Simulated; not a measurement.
# K_i (4-fold void) (0) in a 40-atom cell of K2PtC2 (P-3m1), part 2 of 2

Aim: the structure, spin and electronic states of K_i (4-fold void) in K2PtC2 (P-3m1) with charge 0. The model is a cell of 40 host atoms with 1 K put in.

Plane-wave PAW DFT, LDA; relaxation and single points of a defect supercell.

So far: Starting point; Geometry, LDA.

## Step 3: Single point on the relaxed structure

Level of this step: plane-wave PAW DFT, LDA; single point of a neutral defect supercell on the structure relaxed with LDA.

This run also reports how far each state near the gap is spread, and the spin density at the nuclei.

Contents of q0_M1.point/input.yaml:

```yaml
crystal:
  checkpoint: "../q0_M1.relax.run"
  host: checkpoint
basis:
  ecutwfc: 420
  xc_grid: 2
hamiltonian:
  xc: lda
kpoints:
  mp_grid: { grid: [1, 1, 1], shift: [0.25, 0.25, 0.25] }
magnetization:
  spin_polarized: true
  initial_magnetization: 1
  spin_locking: { lock_magnetization: hard }
scf:
  occupations: { method: fixed }
  max_iter: 100
output:
  forces: true
  eigenvalues: true
  charged_corrections:
    epsilon: [3.57, 3.57, 16.94]
    static_epsilon: [5.69, 5.69, 25.27]
    defect_position: [0.347501, 0.240046, 0.344472]
  eigenstates: { localisation: true }
  populations: true
  efg: {}
checkpoint:
  write: "../q0_M1.point.run"
  compress: false
  write_wavefunctions: false
  write_every: 100000
```

On the command line:

```sh
$ dft run input.yaml --threads 2 --pin off --max-ram 3768MiB --backend cpu --events-out ev --progress --plain --runs-dir out
```

Numbers of over 12 decimals in the logs are rounded to 6 here.

Log:

```text
[...]
crystal.checkpoint: the structure is that of <dir>, a `relax` run, at its step 8: its result, under lda at a charge of 0 e; 41 atoms read, 0 with a starting moment; no density is read with it (checkpoint.read); crystal.structure_sha256 for this input is
Pt: output.efg is read without spin–orbit coupling, which moves field gradients at and beside such atoms by some per cent and up to a factor of two; PAW files take it under magnetization.noncollinear and magnetization.spin_orbit
[...]
Crystal: 41 atoms, lattice volume = 883.649 Å³
Basis set: ecut = 420 eV, 17219 PW (Γ), exchange–correlation on 144×144×144 points (8 copies of the dense FFT grid, shifted against one another)
Bands: 222, of which v1, the nominal top of the filled ones, is band 181 counted from 1 (180 counted from 0)
Symmetry: 1 space group operations
[...]
k-points: 1
[...]
Starting moments: Σ|m| = 1 μB on 41 of 41 sites
[...]
SCF iter   1: F=—  HF=-127335.813772 eV  |F-HF|=—  |Δ(HF+E_count)|=         —  Δρ=7.57e-2 (↑7.52e-2 ↓7.57e-2)  dr2=3.55e2  dr2_m=1.42e-2  M=1.000 μB ∫|m|=1.011 μB  β_m=0.30  ethr=3.10e-3  ⟨swp⟩=4.0  Hψ=1408  notcnv=0  defer=66
[...]
SCF iter  14: F=-127285.027826 eV  HF=-127285.027826 eV  |F-HF|=1.57e-8  |Δ(HF+E_count)|=   1.21e-8  Δρ=7.69e-7 (↑7.69e-7 ↓7.49e-7)  dr2=3.15e-8  dr2_m=1.53e-10  M=1.000 μB ∫|m|=1.023 μB  ethr=2.77e-11  ⟨swp⟩=14.0  Hψ=2162  notcnv=0
SCF 1 converged in 14 iterations: F = -127285.027826 eV  dr2 = 3.15e-8
[...]
SCF converged after 14 iterations
[...]
Magnetization: 1.0000 μB (181.0000 up, 180.0000 down)
Absolute magnetization: 1.0240 μB (∫|ρ↑−ρ↓|, with the PAW one-centre terms)
[...]
Per-site moments (μB) at R_I (Å): [(0.00245117, 1.122901), (0.00844393, 1.176897), (0.00652305, 0.799305), [... 38 left out ...]
Free energy (F): -127285.027826 eV
[...]
Internal energy: -127285.027826 eV  (E = F + TS)
E sigma→0 (E₀):  -127285.027826 eV
Fermi energy:    7.983035 (↑ 7.983035, ↓ 5.918941) eV
[...]
--- Forces (eV/Å), atoms counted from 1 ---
  atom   1  K     -0.00444146     0.00043081    -0.00272368
  atom   2  K     -0.00203851     0.00239397     0.00327847
  atom   3  Pt     0.00060807    -0.00051101     0.00045169
  atom   4  C     -0.00042687    -0.00592664    -0.00598148
  [... 2 atoms left out ...]
  atom   7  K     -0.00305817     0.00463095    -0.00658033
  [... 13 atoms left out ...]
  atom  21  K      0.00151540     0.00184201    -0.00244547
  [... 11 atoms left out ...]
  atom  33  Pt    -0.00118472    -0.00029055    -0.00100212
  atom  34  C     -0.00012457     0.00819025    -0.00833857
  [... 5 atoms left out ...]
  atom  40  C     -0.00130808     0.00431844    -0.00542040
  atom  41  K     -0.00001024    -0.00144626     0.00249843
  max |Σ_I F_I| component: 4.59e-5 eV/Å
--- PAW observables at the nuclei: V_zz in 10²¹ V/m², potentials from the cell's mean, atoms counted from 1 ---
  atom   1  K  V_zz =    +2.198403   η = 0.1633   by run symmetry: allowed
            electrostatic potential = -2066.074547 V   contact ρ = 34518.358634 e/Å³   contact ρ_s (e/Å³): all electrons +0.040759, valence +0.042422
  atom   2  K  V_zz =    +3.237000   η = 0.0202   by run symmetry: allowed
[...]
atom   3  Pt V_zz =   -82.785987   η = 0.1678   by run symmetry: allowed
[...]
atom   4  C  V_zz =    -4.394445   η = 0.0625   by run symmetry: allowed
[...]
atom   7  K  V_zz =    +4.909324   η = 0.0552   by run symmetry: allowed
[...]
atom  21  K  V_zz =    +1.888175   η = 0.2910   by run symmetry: allowed
[...]
atom  33  Pt V_zz =   -82.285780   η = 0.1772   by run symmetry: allowed
[...]
atom  34  C  V_zz =    -4.417402   η = 0.0562   by run symmetry: allowed
[...]
atom  40  C  V_zz =    -4.505830   η = 0.0674   by run symmetry: allowed
[...]
atom  41  K  V_zz =    +3.508330   η = 0.0351   by run symmetry: allowed
[...]
--- Band table (eV) ---
[...]
--- Löwdin populations: 41 sites ---
  site symbol       q [e]    m [muB]
     0      K      8.2690     0.0088
     1      K      8.2470     0.0030
     2     Pt     18.0706     0.0089
     3      C      4.6152     0.0214
  [... 2 atoms left out ...]
     6      K      8.3225     0.0270
  [... 13 atoms left out ...]
    20      K      8.2632     0.0068
  [... 11 atoms left out ...]
    32     Pt     18.0676     0.0056
    33      C      4.6125     0.0181
  [... 5 atoms left out ...]
    39      C      4.5941     0.0231
    40      K      8.2717     0.0225
  spilling = 0.005275 (of n_electrons = 361.000000)
```

Wall time 70 s (2 threads of Arm Neoverse V2, shared host); peak memory 2.1 GiB.

In the SCF lines HF is the Harris–Foulkes energy and dr2 the Hartree energy of the density residual, in eV; the loop may stop once dr2 is under the threshold and the program's other checks hold. Hψ counts applications of the Hamiltonian.

States next to the filling edge at the first k-point, on the run's own zero (eigenstates.tsv). The participation number counts the atoms that a state is spread over, of 41; bands count from 0.

| spin | band | energy (eV) | occupation | participation | largest share on | share |
| --- | --- | --- | --- | --- | --- | --- |
| down | 174 | 5.779 | 1.00 | 10.7 | Pt18 | 0.18 |
| down | 175 | 5.811 | 1.00 | 14.0 | Pt8 | 0.13 |
| down | 176 | 5.851 | 1.00 | 20.1 | Pt23 | 0.10 |
| down | 177 | 5.869 | 1.00 | 21.4 | Pt3 | 0.08 |
| down | 178 | 5.907 | 1.00 | 12.0 | Pt28 | 0.16 |
| down | 179 | 5.919 | 1.00 | 12.3 | Pt23 | 0.13 |
| down | 180 | 8.040 | 0.00 | 35.7 | Pt33 | 0.05 |
| down | 181 | 8.060 | 0.00 | 35.5 | Pt3 | 0.05 |
| down | 182 | 8.117 | 0.00 | 34.5 | Pt28 | 0.06 |
| down | 183 | 8.379 | 0.00 | 26.4 | Pt3 | 0.07 |
| down | 184 | 8.455 | 0.00 | 24.9 | Pt18 | 0.08 |
| up | 175 | 5.799 | 1.00 | 15.7 | Pt8 | 0.11 |
| up | 176 | 5.834 | 1.00 | 21.6 | Pt23 | 0.09 |
| up | 177 | 5.855 | 1.00 | 21.7 | Pt3 | 0.08 |
| up | 178 | 5.881 | 1.00 | 14.8 | Pt28 | 0.14 |
| up | 179 | 5.900 | 1.00 | 12.7 | Pt23 | 0.15 |
| up | 180 | 7.983 | 1.00 | 33.7 | Pt23 | 0.06 |
| up | 181 | 8.028 | 0.00 | 30.8 | Pt18 | 0.06 |
| up | 182 | 8.075 | 0.00 | 35.7 | Pt28 | 0.05 |
| up | 183 | 8.356 | 0.00 | 26.0 | Pt3 | 0.07 |
| up | 184 | 8.426 | 0.00 | 24.2 | Pt18 | 0.08 |
| up | 185 | 8.717 | 0.00 | 34.7 | Pt23 | 0.05 |

Under LDA at one point at (¼, ¼, ¼), the highest filled state is spin up, spread over 34 of 41 atoms, and the lowest empty one, 0.04 eV above it, is spin up, spread over 31 of 41 atoms.

Valence electrons by atom (Löwdin), nearest atoms first, with the excess over far atoms of the same element, which can also hold differences between inequivalent host sites (the log counts sites from 0):

| atom | distance from the centre (Å) | electrons | excess |
| --- | --- | --- | --- |
| K41 | 0.69 | 8.272 | -0.021 |
| C34 | 2.43 | 4.612 | 0.013 |
| Pt33 | 2.44 | 18.068 | -0.007 |
| K1 | 2.62 | 8.269 | -0.023 |
| K21 | 3.04 | 8.263 | -0.029 |
| K2 | 3.07 | 8.247 | -0.045 |
| C40 | 3.15 | 4.594 | -0.006 |
| C4 | 3.17 | 4.615 | 0.015 |

The atoms' spheres hold 0.20 of the 1 μB, none over 0.02 μB.

Contact couplings A = (2/3) μ0 ge μB gN μN ρs / (2S h), for each element's most abundant magnetic isotope:

| atom | isotope | distance from the centre (Å) | contact spin density (e/Å³) | A (MHz) |
| --- | --- | --- | --- | --- |
| Pt8 | 195Pt | 5.19 | -0.286 | -41.3 |
| Pt3 | 195Pt | 3.18 | -0.282 | -40.7 |
| Pt28 | 195Pt | 5.36 | -0.230 | -33.2 |
| Pt33 | 195Pt | 2.44 | -0.218 | -31.5 |
| Pt38 | 195Pt | 4.76 | -0.145 | -20.9 |
| K31 | 39K | 5.16 | 0.585 | 18.1 |
| Pt23 | 195Pt | 3.49 | -0.0799 | -11.5 |
| Pt13 | 195Pt | 5.35 | -0.0732 | -10.6 |
| K7 | 39K | 3.33 | 0.312 | 9.6 |
| K12 | 39K | 4.97 | 0.269 | 8.3 |

From the caveats of place-levels on the LDA run of this state at one point at (¼, ¼, ¼), each cut to its opening words:

- charge 0 (1 μB): a band-filling correction moves a carrier to the host's band edge, which changes its energy by -0.614 eV
- charge 0 (1 μB): its displacements don't fall off away from the defect: farther atoms stand 0.074 Å off the host's places

## Step 4: Summary of results

| Quantity | Value |
| --- | --- |
| charge | 0 |
| total moment | 1.00 μB, locked in the input |
| energy gained in the first finished relaxation of this state as set up | 3.35 eV, from the start as set up |
| largest displacement from the places given at the start | 0.70 Å |
| neighbours of K41 | C 2.90, C 2.92, C 2.93, K 3.04, K 3.05, K 3.05, K 3.06, Pt 3.07, Pt 3.08, Pt 3.09 Å |
| highest filled state at the first k-point | spin up, spread over 34 of 41 atoms |
| lowest empty state at the first k-point | 0.04 eV above it, spin up, spread over 31 of 41 atoms |

At charge 0 the cell relaxes by 3.35 eV from its start (a figure that depends in part on that start) in its first finished relaxation; after the last one (LDA) atoms stand up to 0.70 Å from the places given at the start; at the first k-point the highest filled state is spread over 34 of 41 atoms and the lowest empty one lies 0.04 eV above it. place-levels (LDA) holds charge 0 at 1 μB, and puts (+1/0) at 0.92 eV (with band filling) and (0/−1) at 0.93 eV (with band filling) above the valence top, with a gap of 0.90 eV. The energy fell by 3.353 eV from the randomly displaced start; against the sites as typed, K41 ends farthest off, by 0.70 Å, once the mean shift is taken out. K41 ends 0.69 Å from where it was put, so the defect's name tells the start alone. Under LDA at one point at (¼, ¼, ¼), the place-levels run that reads this state adds a band-filling term of -0.61 eV, which it does where it finds carriers beyond a band edge of the host. Under LDA the spin or a carrier reads as spread out; as far as it is, those hyperfine couplings shrink as the cell grows and aren't those of a centre alone. Limits: one k-point off the zone centre stands for the whole zone; LDA makes the gap too small and tends to spread out bound carriers; spin–orbit coupling, which can matter with heavy atoms, is left out.

[Logs are printed without paths, hosts, clocks, repeated set-up lines and the standing remarks that a program may print on its own settings, such as how far it seeks lower states.]

[Hosts, paths, dates, database ids (printed as entryN), source tags and the programs' standing remarks are cut or masked in the printed files.]

[A defect's name tells the site on which it was built; relaxed atoms can leave that site.]

[For some hosts the program warned that the k-mesh of the response run may be too coarse for force constants and the static dielectric constant; such warnings are not shown here.]
